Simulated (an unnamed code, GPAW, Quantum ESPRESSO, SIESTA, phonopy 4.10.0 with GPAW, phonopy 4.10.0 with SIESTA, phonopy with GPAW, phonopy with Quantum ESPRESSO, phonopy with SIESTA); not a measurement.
# KI (Fm-3m): frozen phonons in the unit cell, part 2 of 2

Aim: the zone-centre modes of KI (Fm-3m) from the forces on displaced atoms, in more than one program.

Quantum ESPRESSO 7.5; DFT LDA, plane waves, GBRV ultrasoft pseudopotentials (first level; the others are named where they enter).

So far, highest optical zone-centre mode (no LO-TO term) (cm⁻¹): step 5 (force constants by phonopy, Quantum ESPRESSO LDA (own cell)) 116.

### Step 8. Force constants by phonopy, GPAW LDA (own cell)

Level of this step: DFT LDA, scalar-relativistic, plane waves, GPAW PAW setups (phonopy 4.10.0 with GPAW).

The input, phonons.py:

```python
import numpy as np
import phonopy

ph = phonopy.load('phonopy_disp.yaml', produce_fc=False, is_nac=False)
f = np.load('forces.npy')
ph.forces = f - f.mean(axis=1, keepdims=True)
ph.produce_force_constants()
ph.symmetrize_force_constants()
ph.run_qpoints([[0, 0, 0]])
print('THz', np.round(ph.qpoints.frequencies[0], 3))
ph.set_irreps([0, 0, 0], degeneracy_tolerance=0.05)
ph.show_irreps()
```

On the command line:

```
python phonons.py
```

The program printed:

```text
THz [0.    0.    0.    3.445 3.445 3.445]

-------------------------------
  Irreducible representations
-------------------------------
q-point: [0. 0. 0.]
Point group: m-3m
Point group at q-point: m-3m

Original rotation matrices:

     1         2         3         4         5         6
 --------  --------  --------  --------  --------  --------
  1  0  0  -1  0  0   1  1  1  -1 -1 -1   0  1  0   0 -1  0
  0  1  0   0 -1  0   0  0 -1   0  0  1   1  0  0  -1  0  0
  0  0  1   0  0 -1  -1  0  0   1  0  0  -1 -1 -1   1  1  1

     7         8         9        10        11        12
 --------  --------  --------  --------  --------  --------
  0  0 -1   0  0  1  -1 -1 -1   1  1  1   0 -1  0   0  1  0
  1  1  1  -1 -1 -1   0  0  1   0  0 -1  -1  0  0   1  0  0
  0 -1  0   0  1  0   0  1  0   0 -1  0   0  0 -1   0  0  1

    13        14        15        16        17        18
 --------  --------  --------  --------  --------  --------
  0  0  1   0  0 -1  -1  0  0   1  0  0   0  0  1   0  0 -1
 -1 -1 -1   1  1  1   0 -1  0   0  1  0   1  0  0  -1  0  0
  1  0  0  -1  0  0   1  1  1  -1 -1 -1   0  1  0   0 -1  0

    19        20        21        22        23        24
 --------  --------  --------  --------  --------  --------
 -1  0  0   1  0  0  -1 -1 -1   1  1  1   0 -1  0   0  1  0
  1  1  1  -1 -1 -1   0  1  0   0 -1  0   0  0 -1   0  0  1
  0  0 -1   0  0  1   1  0  0  -1  0  0   1  1  1  -1 -1 -1

    25        26        27        28        29        30
 --------  --------  --------  --------  --------  --------
  0  1  0   0 -1  0   0  0 -1   0  0  1   1  0  0  -1  0  0
 -1 -1 -1   1  1  1   0 -1  0   0  1  0   0  0  1   0  0 -1
  0  0  1   0  0 -1  -1  0  0   1  0  0  -1 -1 -1   1  1  1

    31        32        33        34        35        36
 --------  --------  --------  --------  --------  --------
  1  1  1  -1 -1 -1   0  1  0   0 -1  0   0  0 -1   0  0  1
[...]
37        38        39        40        41        42
 --------  --------  --------  --------  --------  --------
[...]
43        44        45        46        47        48
 --------  --------  --------  --------  --------  --------
[...]
Transformation matrix:

 0.000  0.500  0.500
 0.500  0.000  0.500
 0.500  0.500  0.000

Rotation matrices after transformation matrix:

     E         i        C4        S4       C4^2       sgh
 --------  --------  --------  --------  --------  --------
[...]
C4        S4       C4^2       sgh       C2        sgd
 --------  --------  --------  --------  --------  --------
[...]
C4^2       sgh       C2        sgd       C3        S6
 --------  --------  --------  --------  --------  --------
[...]
C2        sgd       C3        S6        C4        S4
 --------  --------  --------  --------  --------  --------
[...]
C3        S6        C2        sgd       C3        S6
 --------  --------  --------  --------  --------  --------
[...]
C4        S4        C3        S6        C4        S4
 --------  --------  --------  --------  --------  --------
[...]
0  1  0   0 -1  0   0  0  1   0  0 -1   0  0  1   0  0 -1
  1  0  0  -1  0  0   1  0  0  -1  0  0   0 -1  0   0  1  0

    C3        S6        C2        sgd       C3        S6
 --------  --------  --------  --------  --------  --------
  0 -1  0   0  1  0  -1  0  0   1  0  0   0 -1  0   0  1  0
  0  0  1   0  0 -1   0  0  1   0  0 -1   0  0 -1   0  0  1
 -1  0  0   1  0  0   0  1  0   0 -1  0   1  0  0  -1  0  0

    C2        sgd       C3        S6        C4        S4
 --------  --------  --------  --------  --------  --------
 -1  0  0   1  0  0   0  1  0   0 -1  0   1  0  0  -1  0  0
  0  0 -1   0  0  1   0  0 -1   0  0  1   0  0 -1   0  0  1
  0 -1  0   0  1  0  -1  0  0   1  0  0   0  1  0   0 -1  0

Character table:

  1 (  -0.000): T1u
    ( 3,   0.0) ( 3, 180.0) ( 1,   0.0) ( 1, 180.0) ( 1, 180.0) ( 1,   0.0)
    ( 1,   0.0) ( 1, 180.0) ( 1, 180.0) ( 1,   0.0) ( 1, 180.0) ( 1,   0.0)
    ( 1, 180.0) ( 1,   0.0) ( 1, 180.0) ( 1,   0.0) ( 0,   0.0) ( 0,   0.0)
    ( 1, 180.0) ( 1,   0.0) ( 0,   0.0) ( 0,   0.0) ( 1,   0.0) ( 1, 180.0)
    ( 0,   0.0) ( 0,   0.0) ( 1, 180.0) ( 1,   0.0) ( 0,   0.0) ( 0,   0.0)
    ( 1,   0.0) ( 1, 180.0) ( 0,   0.0) ( 0,   0.0) ( 1,   0.0) ( 1, 180.0)
    ( 0,   0.0) ( 0,   0.0) ( 1, 180.0) ( 1,   0.0) ( 0,   0.0) ( 0,   0.0)
    ( 1, 180.0) ( 1,   0.0) ( 0,   0.0) ( 0,   0.0) ( 1,   0.0) ( 1, 180.0)

  4 (   3.445): T1u
    ( 3,   0.0) ( 3, 180.0) ( 1,   0.0) ( 1, 180.0) ( 1, 180.0) ( 1,   0.0)
    ( 1,   0.0) ( 1, 180.0) ( 1, 180.0) ( 1,   0.0) ( 1, 180.0) ( 1,   0.0)
    ( 1, 180.0) ( 1,   0.0) ( 1, 180.0) ( 1,   0.0) ( 0,   0.0) ( 0,   0.0)
    ( 1, 180.0) ( 1,   0.0) ( 0,   0.0) ( 0,   0.0) ( 1,   0.0) ( 1, 180.0)
    ( 0,   0.0) ( 0,   0.0) ( 1, 180.0) ( 1,   0.0) ( 0,   0.0) ( 0,   0.0)
    ( 1,   0.0) ( 1, 180.0) ( 0,   0.0) ( 0,   0.0) ( 1,   0.0) ( 1, 180.0)
    ( 0,   0.0) ( 0,   0.0) ( 1, 180.0) ( 1,   0.0) ( 0,   0.0) ( 0,   0.0)
    ( 1, 180.0) ( 1,   0.0) ( 0,   0.0) ( 0,   0.0) ( 1,   0.0) ( 1, 180.0)
```

Numbers from this step:

| Quantity | Value |
| --- | --- |
| highest optical zone-centre mode (no LO-TO term) | 114.9 cm⁻¹ |
| lowest optical zone-centre mode | 114.9 cm⁻¹ |

No LO-TO term; unit eigenvectors of the mass-weighted matrix. The modes at Γ (shares of kinetic energy by element, %):

```tsv
mode	frequency (cm⁻¹)	symmetry	K %	I %
1	0.0	T1u	24	76
2	0.0	T1u	24	76
3	0.0	T1u	24	76
4	114.9	T1u	76	24
5	114.9	T1u	76	24
6	114.9	T1u	76	24
```

The highest optical mode goes from 115.8 cm⁻¹ in the first level to 114.9 cm⁻¹, in a cell 0.1 % larger.

### Step 9. Side by side: Quantum ESPRESSO LDA GBRV ultrasoft 40 (own cell) and GPAW LDA 600 (own cell)

Modes are matched by rank at each shared wavevector, so modes of unlike symmetry can be paired where their order differs.

Worked out from the results:

```yaml
root_mean_square_difference: 0.85 cm⁻¹
largest_difference: 0.85 cm⁻¹
```

Mode numbers are those of the first run; the acoustic modes at Γ are left out. Frequencies side by side, by row:

```tsv
q (reciprocal lattice)	mode	Quantum ESPRESSO LDA GBRV ultrasoft 40 (own cell) (cm⁻¹)	GPAW LDA 600 (own cell) (cm⁻¹)
0 0 0	4	115.8	114.9
0 0 0	5	115.8	114.9
0 0 0	6	115.8	114.9
```

The largest difference on the solved modes is 0.85 cm⁻¹, 0.73 % of the first level's highest frequency.

### Step 10. Relaxing the cell, SIESTA LDA DZP

A level has its own equilibrium cell, which is sought here; levels that aren't relaxed below take the first one's cell. Strictly confined atomic orbitals (DZP) keep the basis small; forces then carry an error of the basis and a ripple from the real-space grid.

This step: DFT LDA, numerical atomic orbitals (DZP), PseudoDojo norm-conserving pseudopotentials converted to PSML (SIESTA 5.4.2).

The input, relax.py:

```python
import os
import numpy as np
from ase.io import read, write
from ase.units import Rydberg
from ase.calculators.siesta import Siesta
from ase.calculators.siesta.parameters import Species
from ase.constraints import FixSymmetry
from ase.optimize import BFGS
from ase.filters import FrechetCellFilter

def calculator(label):
    return Siesta(label='siesta', directory=label, command='mpirun -n 4 siesta < PREFIX.fdf > PREFIX.out', xc='PW92', basis_set='DZP',
                  energy_shift=0.005 * Rydberg, mesh_cutoff=800 * Rydberg, spin='non-polarized', pseudo_path=os.path.abspath('pseudo'), symlink_pseudos=True,
                  species=[Species(symbol=e, basis_set='DZP', pseudopotential=e + '.psml') for e in ['K', 'I']],
                  fdf_arguments={'kgrid.MonkhorstPack': ['6 0 0 0.0', '0 6 0 0.0', '0 0 6 0.0'], 'SCF.DM.Tolerance': 1e-6, 'MaxSCFIterations': 200, 'SCF.MustConverge': True,
                                 'ElectronicTemperature': '0.01 eV', 'SCF.Mixer.Weight': 0.2, 'SCF.Mixer.History': 8, 'Diag.ParallelOverK': True,
                                 'Grid.CellSampling': ['0.5 0.5 0.0', '0.5 0.0 0.5', '0.0 0.5 0.5']})

atoms = read('POSCAR')
atoms.set_constraint(FixSymmetry(atoms, symprec=1e-3))
atoms.calc = calculator('relax')
opt = BFGS(FrechetCellFilter(atoms), trajectory='relax.traj')
if not opt.run(fmax=0.002, steps=80):
    raise RuntimeError('relaxation not converged')
print('cell', atoms.cell.cellpar().round(4), 'volume per atom', round(atoms.get_volume() / len(atoms), 4))
```

The input, POSCAR:

```
K  I 
 1.0000000000000000
     0.0000000000000000    3.4069367000000002    3.4069367000000002
     3.4069367000000002    0.0000000000000000    3.4069367000000002
     3.4069367000000002    3.4069367000000002    0.0000000000000000
 K   I  
   1   1
Direct
  0.0000000000000000  0.0000000000000000 -0.0000000000000000
  0.5000000000000000  0.5000000000000000  0.5000000000000000
```

On the command line:

```
python relax.py
```

The program printed:

```text
[clock times left out]
Step          Energy          fmax
BFGS:    0    -1170.602734        0.212071
BFGS:    1    -1170.604557        0.190930
BFGS:    2    -1170.612618        0.010983
BFGS:    3    -1170.612643        0.000758
cell [ 4.896  4.896  4.896 60.    60.    60.   ] volume per atom 41.4933
```

Step by step:

```tsv
step	energy less that of the first step (eV)	volume (Å³)
1	0.0000	79.09
2	-0.0018	79.45
3	-0.0099	82.78
4	-0.0099	82.99
```

```tsv
conventional cell, symmetrised	before	after	change
a (Å)	6.814	6.924	+1.6 %
b (Å)	6.814	6.924	+1.6 %
c (Å)	6.814	6.924	+1.6 %
volume (Å³/atom)	39.55	41.49	+4.9 %
```

Final coordinates:

```cif
data_structure
_symmetry_space_group_name_H-M 'P 1'
_symmetry_Int_Tables_number 1
_cell_length_a 4.8960
_cell_length_b 4.8960
_cell_length_c 4.8960
_cell_angle_alpha 60.000
_cell_angle_beta 60.000
_cell_angle_gamma 60.000
_cell_volume 82.99
loop_
_atom_site_label
_atom_site_type_symbol
_atom_site_fract_x
_atom_site_fract_y
_atom_site_fract_z
_atom_site_occupancy
K1 K 0.00000 0.00000 0.00000 1
I2 I 0.50000 0.50000 0.50000 1
```

Numbers from this step:

```yaml
volume_per_atom: 41.49 Å³
```

Its volume is 4.9 % above that of the first level, more than one functional should allow: the basis or the potentials of one of the two are at fault.

### Step 11. Forces on displaced atoms, SIESTA LDA DZP (own cell)

The input, forces.py:

```python
import os
import numpy as np
from ase.io import read, write
from ase.units import Rydberg
from ase.calculators.siesta import Siesta
from ase.calculators.siesta.parameters import Species
from glob import glob

def calculator(label):
    return Siesta(label='siesta', directory=label, command='mpirun -n 4 siesta < PREFIX.fdf > PREFIX.out', xc='PW92', basis_set='DZP',
                  energy_shift=0.005 * Rydberg, mesh_cutoff=800 * Rydberg, spin='non-polarized', pseudo_path=os.path.abspath('pseudo'), symlink_pseudos=True,
                  species=[Species(symbol=e, basis_set='DZP', pseudopotential=e + '.psml') for e in ['K', 'I']],
                  fdf_arguments={'kgrid.MonkhorstPack': ['6 0 0 0.0', '0 6 0 0.0', '0 0 6 0.0'], 'SCF.DM.Tolerance': 1e-6, 'MaxSCFIterations': 200, 'SCF.MustConverge': True,
                                 'ElectronicTemperature': '0.01 eV', 'SCF.Mixer.Weight': 0.2, 'SCF.Mixer.History': 8, 'Diag.ParallelOverK': True,
                                 'Grid.CellSampling': ['0.5 0.5 0.0', '0.5 0.0 0.5', '0.0 0.5 0.5']})

forces = []
for name in sorted(glob('POSCAR-*')):
    atoms = read(name, format='vasp')
    atoms.calc = calculator(name.replace('POSCAR', 'disp'))
    forces.append(atoms.get_forces())
    print(name, 'energy', round(atoms.get_potential_energy(), 6), 'eV  largest force', round(float(abs(forces[-1]).max()), 5), 'eV/A', flush=True)
np.save('forces.npy', np.array(forces))
```

The input, POSCAR:

```
K  I 
 1.0000000000000000
     0.0000000000000000    3.4619911000000037    3.4619911000000001
     3.4619911000000001    0.0000000000000000    3.4619911000000005
     3.4619911000000010    3.4619911000000045    0.0000000000000000
 K   I  
   1   1
Direct
  0.0000000000000000  0.0000000000000000  0.0000000000000000
  0.5000000000000000  0.5000000000000000  0.4999999999999999
```

The input, displace.py:

```python
import phonopy
from phonopy.interface.calculator import read_crystal_structure, write_supercells_with_displacements

cell, info = read_crystal_structure('POSCAR', interface_mode='vasp')
ph = phonopy.Phonopy(cell, supercell_matrix=[1, 1, 1], primitive_matrix='P')
ph.generate_displacements(distance=0.02)
write_supercells_with_displacements('vasp', ph.supercell, ph.supercells_with_displacements)
ph.save('phonopy_disp.yaml')
print(len(ph.supercells_with_displacements), 'displaced supercells of', len(ph.supercell), 'atoms')
```

On the command line:

```
python displace.py
python forces.py
```

The program printed:

```text
POSCAR-001 energy -1170.612312 eV  largest force 0.02342 eV/A
POSCAR-002 energy -1170.612312 eV  largest force 0.0234 eV/A
```

Worked out from the results:

```yaml
net_force_left_over_by_displaced_cell: 4.00e-5, 2.00e-5 eV/Å
```

The largest force component is 0.023 eV/Å.

### Step 12. Force constants by phonopy, SIESTA LDA DZP (own cell)

phonons.py is that of step 8.

On the command line:

```
python phonons.py
```

The program printed:

```text
THz [0.    0.    0.    3.678 3.678 3.678]

-------------------------------
  Irreducible representations
-------------------------------
q-point: [0. 0. 0.]
Point group: m-3m
Point group at q-point: m-3m

Original rotation matrices:

     1         2         3         4         5         6
 --------  --------  --------  --------  --------  --------
  1  0  0  -1  0  0   1  1  1  -1 -1 -1   0  1  0   0 -1  0
  0  1  0   0 -1  0   0  0 -1   0  0  1   1  0  0  -1  0  0
  0  0  1   0  0 -1  -1  0  0   1  0  0  -1 -1 -1   1  1  1

     7         8         9        10        11        12
 --------  --------  --------  --------  --------  --------
[...]
13        14        15        16        17        18
 --------  --------  --------  --------  --------  --------
[...]
37        38        39        40        41        42
[...]
43        44        45        46        47        48
[...]
Transformation matrix:

 0.000  0.500  0.500
 0.500  0.000  0.500
 0.500  0.500  0.000

Rotation matrices after transformation matrix:

[...]
C4        S4       C4^2       sgh       C2        sgd
[...]
C4^2       sgh       C2        sgd       C3        S6
[...]
C2        sgd       C3        S6        C4        S4
[...]
C3        S6        C2        sgd       C3        S6
[...]
C4        S4        C3        S6        C4        S4
[...]
C3        S6        C2        sgd       C3        S6
 --------  --------  --------  --------  --------  --------
[...]
C2        sgd       C3        S6        C4        S4
 --------  --------  --------  --------  --------  --------
[...]
0  0 -1   0  0  1   0  0 -1   0  0  1   0  0 -1   0  0  1
  0 -1  0   0  1  0  -1  0  0   1  0  0   0  1  0   0 -1  0

Character table:

  1 (  -0.000): T1u
    ( 3,   0.0) ( 3, 180.0) ( 1,   0.0) ( 1, 180.0) ( 1, 180.0) ( 1,   0.0)
    ( 1,   0.0) ( 1, 180.0) ( 1, 180.0) ( 1,   0.0) ( 1, 180.0) ( 1,   0.0)
    ( 1, 180.0) ( 1,   0.0) ( 1, 180.0) ( 1,   0.0) ( 0,   0.0) ( 0,   0.0)
[...]
4 (   3.678): T1u
[...]
( 0,   0.0) ( 0,   0.0) ( 1, 180.0) ( 1,   0.0) ( 0,   0.0) ( 0,   0.0)
    ( 1, 180.0) ( 1,   0.0) ( 0,   0.0) ( 0,   0.0) ( 1,   0.0) ( 1, 180.0)
```

Worked out from the results:

* highest optical zone-centre mode (no LO-TO term): 122.7 cm⁻¹
* lowest optical zone-centre mode: 122.7 cm⁻¹

No LO-TO term; unit eigenvectors of the mass-weighted matrix. The modes at Γ (shares of kinetic energy by element, %):

```tsv
mode	frequency (cm⁻¹)	symmetry	K %	I %
1	0.0	T1u	24	76
2	0.0	T1u	24	76
3	0.0	T1u	24	76
4	122.7	T1u	76	24
5	122.7	T1u	76	24
6	122.7	T1u	76	24
```

The highest optical mode goes from 116 cm⁻¹ in the first level to 123 cm⁻¹, in a cell 4.9 % larger.

### Step 13. The two compared: Quantum ESPRESSO LDA GBRV ultrasoft 40 (own cell) and SIESTA LDA DZP (own cell)

Numbers from this step:

```yaml
root_mean_square_difference: 6.91 cm⁻¹
largest_difference: 6.91 cm⁻¹
```

Optical modes, paired by symmetry label. Frequencies side by side, by row:

```tsv
q (reciprocal lattice)	mode	Quantum ESPRESSO LDA GBRV ultrasoft 40 (own cell) (cm⁻¹)	SIESTA LDA DZP (own cell) (cm⁻¹)
0 0 0	4	115.8	122.7
0 0 0	5	115.8	122.7
0 0 0	6	115.8	122.7
```

The largest difference on the solved modes is 6.9 cm⁻¹, 6.0 % of the first level's highest frequency, on a mode that goes from 116 to 123 cm⁻¹.

### Step 14. The ladder

Results are set side by side.

Optical modes at the zone centre, no LO-TO term. Levels:

```tsv
level	volume (Å³/atom)	highest (cm⁻¹)	median (cm⁻¹)	lowest optical (cm⁻¹)	imaginary modes
Quantum ESPRESSO LDA GBRV ultrasoft 40 (own cell)	39.55	115.8	115.8	115.8	0
GPAW LDA 600 (own cell)	39.6	114.9	114.9	114.9	0
SIESTA LDA DZP (own cell)	41.49	122.7	122.7	122.7	0
```

The highest mode spans 114.9 to 122.7 cm⁻¹ over the rows.

### Step 15. Results

```json
{"space group after relaxation": "Fm-3m", "highest and lowest optical mode, Quantum ESPRESSO LDA GBRV ultrasoft 40 (own cell)": "116 and 116 cm⁻¹", "highest and lowest optical mode, GPAW LDA 600 (own cell)": "115 and 115 cm⁻¹", "highest and lowest optical mode, SIESTA LDA DZP (own cell)": "123 and 123 cm⁻¹", "highest optical zone-centre mode (no LO-TO term) (first level)": "115.8 cm⁻¹"}
```

**Reading.** With Quantum ESPRESSO LDA the optical modes of KI at the zone centre lie at 116 cm⁻¹, so it is stable at Γ. Without the LO-TO term the highest polar mode is the transverse one. Each in its own relaxed cell, GPAW LDA 600 misses Quantum ESPRESSO LDA GBRV ultrasoft 40 by 0.73 %, and SIESTA LDA DZP, the farthest, misses it by 6.0 % of its highest frequency (root mean square). GPAW LDA 600 (own cell) and SIESTA LDA DZP (own cell) stand 6.7 % apart by the same measure. Where modes are paired by rank, a crossing of modes can hide larger changes than these shares show. No row of the table has an imaginary mode at the zone centre; other wavevectors were not solved. No LO-TO term was added to the displaced-cell results, so polar modes near Γ lack their splitting. These are harmonic frequencies at zero temperature: anharmonic shifts and linewidths and thermal expansion are left out. Spin-orbit coupling is left out, which can matter for the heavy elements here. The unnamed code's run uses PAW files made for PBE under another functional.

[Host names and launcher messages were left out of these logs when they were recorded.]

[Logs are printed without paths, hosts, clocks, repeated set-up lines and the standing remarks that a program may print on its own settings, such as how far it seeks lower states.]

[Hosts, paths, dates, database ids (printed as entryN), source tags and the programs' standing remarks are cut or masked in the printed files.]
